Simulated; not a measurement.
**TbIn3: Hubbard U from linear response**

Wanted: U for Tb in TbIn3 without fitting to experiment.

Method: functionals named at each step; plane waves, U on orthogonalised atomic orbitals unless named otherwise, collinear spin, no spin–orbit coupling.

In doubt: a part-filled 4f shell, where there is one, can sit in one of many states, so energies may not be the lowest and differences between runs may mislead.

## 1. Starting point

It takes space group Pm-3m (No. 221, cubic). Conventional cell: a = 4.590 Å, b = 4.590 Å, c = 4.590 Å, α = 90.00°, β = 90.00°, γ = 90.00°. Nearest to Tb lie 12 In at 3.25 Å. Nearest to In lie 4 Tb at 3.25 Å and 8 In at 3.25 Å. Farther neighbours are not listed.

Coordinates:

```cif
data_structure
_symmetry_space_group_name_H-M 'Pm-3m'
_symmetry_Int_Tables_number 221
_cell_length_a 4.5896
_cell_length_b 4.5896
_cell_length_c 4.5896
_cell_angle_alpha 90.000
_cell_angle_beta 90.000
_cell_angle_gamma 90.000
_cell_volume 96.68
loop_
_atom_site_label
_atom_site_type_symbol
_atom_site_symmetry_multiplicity
_atom_site_Wyckoff_symbol
_atom_site_fract_x
_atom_site_fract_y
_atom_site_fract_z
_atom_site_occupancy
Tb1 Tb 1 a 0.00000 0.00000 0.00000 1
In1 In 3 c 0.00000 0.50000 0.50000 1
```

Open 4f shells have many stationary orbital fillings and no spin–orbit coupling acts here, so energy differences of a few meV can stem from the filling and not from the order.

## 2. The reference order

The response depends on the magnetic state, so a state is chosen first, with a typed U.

3 starts were run under PBE with U = 6.12 eV on Tb f, ortho-atomic projectors; the lowest per atom is taken, and its run is shown. Energies are taken at zero occupation width.

Input file input.yaml:

```yaml
crystal:
  lattice:
    - [4.5896, 0.0, 0.0]
    - [0.0, 9.1792, 0.0]
    - [0.0, 4.5896, 4.5896]
  atoms:
    - { symbol: Tb, position: [0.0, 0.0, 0.0], spin: 6.0 }
    - { symbol: Tb, position: [0.0, 0.5, 0.0], spin: -6.0 }
    - { symbol: In, position: [0.0, 0.0, 0.5] }
    - { symbol: In, position: [0.0, 0.5, 0.5] }
    - { symbol: In, position: [0.5, 0.75, 0.5] }
    - { symbol: In, position: [0.5, 0.25, 0.5] }
    - { symbol: In, position: [0.5, 0.25, 0.0] }
    - { symbol: In, position: [0.5, 0.75, 0.0] }
magnetization:
  spin_polarized: true
kpoints:
  mp_grid: { grid: [9, 9, 9] }
hamiltonian:
  xc: pbe
  hubbard:
    sites: [{ species: Tb, l: f, u_eff: 6.12 }]
    projectors: ortho-atomic
scf:
  occupations: { method: fermi_dirac, width: 0.1 }
output:
  eigenvalues: true
```

Launch:

```
$ dft run input.yaml --threads 4 --pin off --max-ram 8192MiB --backend cpu --events-out ev --progress --plain --runs-dir out
```

Numbers of over 12 decimals in the logs are rounded to 6 here.

What it wrote:

```text
Engine: dft, aarch64-unknown-linux-gnu
Pseudopotentials: kind: paw
Pseudopotential: Tb, paw, valence charge 19, recommended cutoff 420 eV (normal), Tb.paw
Pseudopotential: In, paw, valence charge 13, recommended cutoff 420 eV (normal), In.paw
Functional definition: PBE
  parameter kappa = 0.804
  parameter beta = 0.066725
  exchange = pbe_x(kappa = kappa, mu = beta*pi^2/3)
  correlation = pbe_c(beta = beta)
Crystal: 8 atoms, lattice volume = 193.355 Å³
Basis set: ecut = 420 eV, 3787 PW (Γ)
Bands: 77, of which v1, the nominal top of the filled ones, is band 58 counted from 1 (57 counted from 0)
Symmetry: 16 space group operations
Space group: P4/mmm (ITA 123), of the structure as read, at distance tolerance 5.8e-5 Å
Magnetic group: BNS 123.349 (UNI 1009), of the structure as read, at distance tolerance 5.8e-5 Å
k-points: 75 of 729
Non-local potential: Tb, projectors of the file, l = 0: 3, l = 1: 2, l = 2: 2, l = 3: 3
Non-local potential: In, projectors of the file, l = 0: 2, l = 1: 2, l = 2: 2, l = 3: 2
PAW form: soft (Blöchl's): semilocal exchange-correlation on the pseudo side does not see the compensation charge
PAW one-centre angular grid: Tb, 590 points (default); XC on 64 Gauss nodes
PAW one-centre angular grid: In, 590 points (default); XC on 64 Gauss nodes
Initial density: superposition of atomic densities (chi_scale 0.1, normalization cell)
Starting magnetic order: antiferromagnet; a translation exchanges its spin sublattices: spin-degenerate at every k-point
Initial wavefunctions: pseudopotential atomic-orbital guess
[...]
Spin contamination: 6.0883 ħ² per cell (⟨S²⟩ above its minimum at these occupations)
Per-site moments (μB) at R_I (Å): [(6.171850, 1.338702), (-6.171851, 1.338702), (3.8986894839574e-8, 1.338702), (3.898689306775178e-8, 1.338702), (2.4475893838375836e-8, 1.338702), (2.447589394776567e-8, 1.338702), (3.132789232482826e-8, 1.338702), (3.132789270958694e-8, 1.338702)]
Free energy (F): -53477.164080 eV
Harris-Foulkes:  -53477.164080 eV  (|F-HF|=2.87e-9)
Internal energy: -53477.055402 eV  (E = F + TS)
E sigma→0 (E₀):  -53477.109741 eV
Entropy (-TS):   -0.108679 eV (-13.585 meV/atom)
Fermi energy:    12.867649 eV
--- Per-component energies (eV) ---
  E_band       = -51.690715
  E_kinetic    = 2177.071109
  E_local      = -11380.261646  (includes V_loc(G=0)·N_el)
  E_nonlocal   = 3497.419828
  E_hartree    = 4537.205593
  E_xc         = -1682.661340
  E_vxc        = -1021.719605  (∫ρ·V_xc dr)
  E_hubbard    = 0.177152  (on-site DFT+U / exact-exchange correction)
  E_vhub       = -48.663049  (the Hubbard potential's part of the band-sum identity)
  E_paw        = -38337.401144  (= ΣΔE_a)
  E_vpaw       = -2349.946097  (= ΣTr[D̂ρ^β])
  E_aug_tail   = 0.000149  (compensation charges beyond the density's cutoff)
  E_ewald      = -12288.605103
  E_smearing   = -0.108679  (= −TS)
  E_closure    = -0.000000  (closes the sum)
  Σ components = -53477.164080   (vs F -53477.164080, Δ=0.00e0)
--- Band table (eV; the first three rows and the last of 250) ---
  k-point 0 ↑: bands = [... 54 lower, 11.3441, 11.3463, 12.3688, 12.4089, 14.0865, 14.6474, 14.6928, 14.7185, ... 15 higher]
  k-point 1 ↑: bands = [... 54 lower, 11.3554, 11.8376, 12.1811, 12.5300, 14.0456, 14.5049, 14.6250, 14.6296, ... 15 higher]
  k-point 2 ↑: bands = [... 54 lower, 11.3698, 11.8172, 12.5767, 12.8859, 13.7765, 13.8934, 14.1563, 14.3941, ... 15 higher]
  k-point 124 ↓: bands = [... 54 lower, 11.0442, 11.5602, 11.6771, 11.9414, 12.6989, 13.6476, 14.2917, 14.6616, ... 15 higher]
Occupation matrices written to <dir>
[key lines of the parts left out:]
SCF converged after 14 iterations (7 of them in the search for the orbital order of the open f shells)
Magnetization: -0.0000 μB (58.0000 up, 58.0000 down)
```

Elapsed: 2.9 min, on 4 threads of Arm Neoverse V2, shared host; peak memory 2.9 GiB; 12 min of CPU time.

The column dr2 measures how far the density is from self-consistency, as an energy; F and HF (Harris–Foulkes) agree once it is small.

```tsv
start	atoms	final state	energy (meV an atom)
parallel +	4	ferromagnetic	1.9
compensated q=(1/2,1/2,1/2) +−	8	antiferromagnetic	3.3
compensated q=(0,1/2,1/2) +−	8	antiferromagnetic	0.0
```

Spin moment in the sphere by atom:

```tsv
atom	spin moment in the sphere (μB)
Tb1	6.17
Tb2	-6.17
In3	0.00
In4	0.00
In5	0.00
In6	0.00
In7	0.00
In8	0.00
```

Spin density of the compensated q=(1/2,1/2,1/2) +− start:

Spin density in the ac plane at fractional y = 0.000, with atoms of Tb and In within 0.2 Å of it.

Values in units of 1e0 e/Å³, 10 rows by 16 columns, each cell a mean:
```
 7.8  2.4  0.1  0.0  0.0  0.0  0.0 -1.3 -7.8 -2.4 -0.1  0.0  0.0  0.0  0.0  1.3
 0.3  0.7  0.1  0.0  0.0  0.0  0.0  0.0 -0.3 -0.7 -0.1  0.0  0.0  0.0  0.0  0.0
 0.0  0.0  0.0  0.0  0.0  0.0  0.0  0.0  0.0  0.0  0.0  0.0  0.0  0.0  0.0  0.0
 0.0  0.0  0.0  0.0  0.0  0.0  0.0  0.0  0.0  0.0  0.0  0.0  0.0  0.0  0.0  0.0
 0.0  0.0  0.0  0.0  0.0  0.0  0.0  0.0  0.0  0.0  0.0  0.0  0.0  0.0  0.0  0.0
 0.0  0.0  0.0  0.0  0.0  0.0  0.0  0.0  0.0  0.0  0.0  0.0  0.0  0.0  0.0  0.0
 0.0  0.0  0.0  0.0  0.0  0.0  0.0  0.0  0.0  0.0  0.0  0.0  0.0  0.0  0.0  0.0
 0.0  0.0  0.0  0.0  0.0  0.0 -0.1  0.0  0.0  0.0  0.0  0.0  0.0  0.0  0.1  0.0
 0.2  0.0  0.0  0.0  0.0  0.0 -0.7 -1.7 -0.2  0.0  0.0  0.0  0.0  0.0  0.7  1.7
 7.3  0.4  0.0  0.0  0.0  0.0 -0.6 -8.3 -7.3 -0.4  0.0  0.0  0.0  0.0  0.6  8.3
```
Columns run along a (9.2 Å), rows up along c (6.5 Å). Atoms in or near the plane, at fractional coordinates: Tb at (0.00, 0.00), Tb at (0.50, 0.00), In at (0.00, 0.50), In at (0.50, 0.50).

## 3. PBE

A run without U, to see what the plain functional makes of this start.

input.yaml, the sections that differ from step 2:

```yaml
crystal:
  lattice:
    - [4.5896, 0.0, 0.0]
    - [0.0, 9.1792, 0.0]
    - [0.0, 4.5896, 4.5896]
  atoms:
    - { symbol: Tb, position: [0.0, 0.0, 0.0], spin: 6.8 }
    - { symbol: Tb, position: [0.0, 0.5, 0.0], spin: -6.8 }
    - { symbol: In, position: [0.0, 0.0, 0.5] }
    - { symbol: In, position: [0.0, 0.5, 0.5] }
    - { symbol: In, position: [0.5, 0.75, 0.5] }
    - { symbol: In, position: [0.5, 0.25, 0.5] }
    - { symbol: In, position: [0.5, 0.25, 0.0] }
    - { symbol: In, position: [0.5, 0.75, 0.0] }
hamiltonian:
  xc: pbe
# magnetization, kpoints, scf, output: as in step 2
```

What it wrote:

```text
Warning: where an SCF of this run starts from atoms to list the orders of its open shells, Tb (site 0, from 0) starts with 5.55 μB on its 4f shell and 0.55 μB on its 5d shell, in the place of the 6.80 μB that the deck gives it: its open shells can hold no more by Hund's first rule. To start from spheres of the given moment, type scf.initial_density.shell_occupations: []
[...]
Crystal: 8 atoms, lattice volume = 193.355 Å³
Basis set: ecut = 420 eV, 3787 PW (Γ)
Bands: 78, of which v1, the nominal top of the filled ones, is band 58 counted from 1 (57 counted from 0)
Symmetry: 16 space group operations
[...]
k-points: 75 of 729
[...]
Starting moments: Σ|m| = 13.6 μB on 2 of 8 sites
[...]
SCF iter   1: F=—  HF=-53480.086299 eV  |F-HF|=—  |Δ(HF+E_count)|=         —  Δρ=1.62e-2 (↑1.62e-2 ↓1.62e-2)  dr2=2.07e0  dr2_m=1.13e-1  M=-0.000 μB ∫|m|=11.874 μB  β_m=0.30  ethr=3.10e-3  ⟨swp⟩=6.6  Hψ=46416  notcnv=0  defer=37
[...]
SCF iter   6: F=—  HF=-53477.927428 eV  |F-HF|=—  |Δ(HF+E_count)|=         —  Δρ=3.41e-3 (↑3.41e-3 ↓3.41e-3)  dr2=7.22e-3  dr2_m=1.04e-2  M=0.000 μB ∫|m|=12.054 μB  β_m=0.84  ethr=7.66e-6  ⟨swp⟩=2.0  Hψ=21630  notcnv=0  defer=324
[...]
iteration 6: the lowest order of the open f orbitals that was found in this iteration's bands is taken; no other order was found there
SCF iter   7: F=—  HF=-53478.070254 eV  |F-HF|=—  |Δ(HF+E_count)|=         —  Δρ=5.93e-3 (↑5.93e-3 ↓5.15e-3)  dr2=1.03e-1  dr2_m=2.97e-2  M=0.011 μB ∫|m|=11.897 μB  β_m=0.84  ethr=6.22e-6  ⟨swp⟩=2.0  Hψ=23623  notcnv=0  defer=340
[...]
SCF iter  23: F=-53478.075300 eV  HF=-53478.075300 eV  |F-HF|=2.23e-8  |Δ(HF+E_count)|=  3.06e-10  Δρ=2.82e-6 (↑1.01e-6 ↓2.82e-6)  dr2=2.09e-8  dr2_m=3.77e-9  M=0.000 μB ∫|m|=12.013 μB  ethr=1.00e-12  ⟨swp⟩=8.3  Hψ=43667  notcnv=0
SCF 1 converged in 23 iterations: F = -53478.075300 eV  dr2 = 2.09e-8
[...]
SCF converged after 23 iterations
Magnetization: 0.0001 μB (58.0000 up, 58.0000 down)
Absolute magnetization: 12.0192 μB (∫|ρ↑−ρ↓|, with the PAW one-centre terms)
[...]
Per-site moments (μB) at R_I (Å): [(5.857781, 1.338702), (-5.857726, 1.338702), (-5.536907846024354e-8, 1.338702), (-5.536907980509166e-8, 1.338702), (5.8342817611171435e-8, 1.338702), (5.834281777230367e-8, 1.338702), (5.8342817471851356e-8, 1.338702), (5.8342817921810564e-8, 1.338702)]
Free energy (F): -53478.075300 eV
[...]
Internal energy: -53477.631600 eV  (E = F + TS)
E sigma→0 (E₀):  -53477.853450 eV
Entropy (-TS):   -0.443699 eV (-55.462 meV/atom)
Fermi energy:    12.707495 eV
[...]
--- Band table (eV; the first three rows and the last of 150) ---
  k-point 0 ↑: bands = [... 54 lower, 11.3016, 12.4980, 12.4980, 12.7144, 12.7144, 12.7691, 13.3226, 13.3226, ... 16 higher]
  k-point 1 ↑: bands = [... 54 lower, 11.8140, 12.2836, 12.5842, 12.7034, 12.7069, 12.8028, 13.3122, 13.3254, ... 16 higher]
  k-point 2 ↑: bands = [... 54 lower, 11.8907, 12.5435, 12.6662, 12.6787, 12.6876, 13.0384, 13.2832, 13.3519, ... 16 higher]
  k-point 74 ↓: bands = [... 54 lower, 11.0530, 11.1561, 11.5155, 12.5773, 12.7700, 12.7757, 12.8292, 13.2756, ... 16 higher]
```

Run time: 1.8 min. Hardware: 4 threads; peak memory 1.7 GiB.

Read from the output:

```yaml
magnetization: 0 μB
final_state: antiferromagnetic
largest_moment: 5.858 μB
```

## 4. A changed input

The input is changed on purpose, to see how the run answers a poor choice.

Changes to input.yaml since step 3:

```diff
@@ -22,3 +22,5 @@
   occupations: { method: fermi_dirac, width: 0.1 }
+  max_iter: 100
 output:
   eigenvalues: true
+total_charge: 10
```

What it wrote:

```text
Warning: where an SCF of this run starts from atoms to list the orders of its open shells, Tb (site 0, from 0) starts with 5.55 μB on its 4f shell and 0.55 μB on its 5d shell, in the place of the 6.80 μB that the deck gives it: its open shells can hold no more by Hund's first rule. To start from spheres of the given moment, type scf.initial_density.shell_occupations: []
Warning: where an SCF of this run starts from atoms to list the orders of its open shells, Tb (site 1, from 0) starts with -5.55 μB on its 4f shell and -0.55 μB on its 5d shell, in the place of the -6.80 μB that the deck gives it: its open shells can hold no more by Hund's first rule. To start from spheres of the given moment, type scf.initial_density.shell_occupations: []
Engine: dft, aarch64-unknown-linux-gnu
Pseudopotentials: kind: paw
Pseudopotential: Tb, paw, valence charge 19, recommended cutoff 420 eV (normal), Tb.paw
Pseudopotential: In, paw, valence charge 13, recommended cutoff 420 eV (normal), In.paw
Functional definition: PBE
  parameter kappa = 0.804
  parameter beta = 0.066725
  exchange = pbe_x(kappa = kappa, mu = beta*pi^2/3)
  correlation = pbe_c(beta = beta)
Crystal: 8 atoms, lattice volume = 193.355 Å³
Basis set: ecut = 420 eV, 3787 PW (Γ)
Bands: 72, of which v1, the nominal top of the filled ones, is band 53 counted from 1 (52 counted from 0)
Symmetry: 16 space group operations
Space group: P4/mmm (ITA 123), of the structure as read, at distance tolerance 5.8e-5 Å
Magnetic group: BNS 123.349 (UNI 1009), of the structure as read, at distance tolerance 5.8e-5 Å
k-points: 75 of 729
Non-local potential: Tb, projectors of the file, l = 0: 3, l = 1: 2, l = 2: 2, l = 3: 3
Non-local potential: In, projectors of the file, l = 0: 2, l = 1: 2, l = 2: 2, l = 3: 2
[...]
SCF iter  33: F=—  HF=-53598.174411 eV  |F-HF|=—  |Δ(HF+E_count)|=   3.40e-6  Δρ=1.04e-5 (↑6.03e-6 ↓1.04e-5)  dr2=7.05e-8  dr2_m=6.19e-8  M=0.000 μB ∫|m|=12.063 μB  β_m=0.35  ethr=1.11e-9  ⟨swp⟩=3.0  Hψ=24037  notcnv=0  defer=213
SCF iter  34: F=—  HF=-53598.174413 eV  |F-HF|=—  |Δ(HF+E_count)|=   1.62e-6  Δρ=5.98e-6 (↑3.32e-6 ↓5.98e-6)  dr2=1.99e-8  dr2_m=2.01e-8  M=0.000 μB ∫|m|=12.063 μB  β_m=0.62  ethr=6.65e-11  ⟨swp⟩=2.9  Hψ=23018  notcnv=0  defer=212
SCF iter  35: F=—  HF=-53598.174414 eV  |F-HF|=—  |Δ(HF+E_count)|=   8.76e-7  Δρ=2.17e-6 (↑2.17e-6 ↓1.27e-6)  dr2=8.37e-9  dr2_m=4.12e-9  M=0.000 μB ∫|m|=12.063 μB  β_m=0.81  ethr=1.87e-11  ⟨swp⟩=3.0  Hψ=27978  notcnv=0  defer=212
SCF iter  36: F=—  HF=-53598.174414 eV  |F-HF|=—  |Δ(HF+E_count)|=   1.39e-8  Δρ=2.94e-6 (↑2.94e-6 ↓5.68e-7)  dr2=2.59e-8  dr2_m=3.07e-9  M=0.000 μB ∫|m|=12.063 μB  β_m=0.90  ethr=7.89e-12  ⟨swp⟩=2.0  Hψ=19857  notcnv=0  defer=212
SCF iter  37: F=—  HF=-53598.174414 eV  |F-HF|=—  |Δ(HF+E_count)|=   1.28e-8  Δρ=1.19e-6 (↑1.19e-6 ↓7.88e-7)  dr2=8.37e-9  dr2_m=8.16e-10  M=0.000 μB ∫|m|=12.063 μB  β_m=0.95  ethr=7.89e-12  ⟨swp⟩=2.6  Hψ=20041  notcnv=0  defer=212
SCF iter  38: F=—  HF=-53598.174414 eV  |F-HF|=—  |Δ(HF+E_count)|=   2.17e-9  Δρ=2.58e-7 (↑2.58e-7 ↓2.42e-7)  dr2=1.07e-9  dr2_m=2.87e-11  M=-0.000 μB ∫|m|=12.063 μB  β_m=0.98  ethr=7.89e-12  ⟨swp⟩=2.1  Hψ=19593  notcnv=0  defer=212
SCF iter  39: F=-53598.174414 eV  HF=-53598.174414 eV  |F-HF|=6.16e-9  |Δ(HF+E_count)|=  5.82e-11  Δρ=1.33e-6 (↑1.33e-6 ↓9.84e-7)  dr2=5.90e-9  dr2_m=1.23e-9  M=0.000 μB ∫|m|=12.063 μB  ethr=1.01e-12  ⟨swp⟩=7.5  Hψ=39946  notcnv=0
SCF 1 converged in 39 iterations: F = -53598.174414 eV  dr2 = 5.90e-9
[...]
Symmetry: 8 space group operations
k-points: 105 of 729
[...]
Starting moments: Σ|m| = 13.6 μB on 2 of 8 sites; this step starts from the density that it was given
[...]
spin=Collinear: Kerker preconditioning applied to the charge; magnetization (m = ρ↑ − ρ↓) channel mixes plain (no charge-response kernel on spin).
[...]
```

The job ended after 4.2 min (4 threads; peak memory 6.5 GiB).

The run was stopped unfinished when the time set aside for it ran out, so what it printed is not taken as a result.

[end of part 1 of 2]

[Logs and program files are shortened in this print: banners, set-up blocks, solver, clock and traceback lines can be left out without a mark of their own.]

[Logs are printed without paths, hosts, clocks, repeated set-up lines and the standing remarks that a program may print on its own settings, such as how far it seeks lower states.]

[Hosts, paths, dates, database ids (printed as entryN), source tags and the programs' standing remarks are cut or masked in the printed files.]

[Where a cell is said to come from a database of computed structures, the database is the Materials Project.]
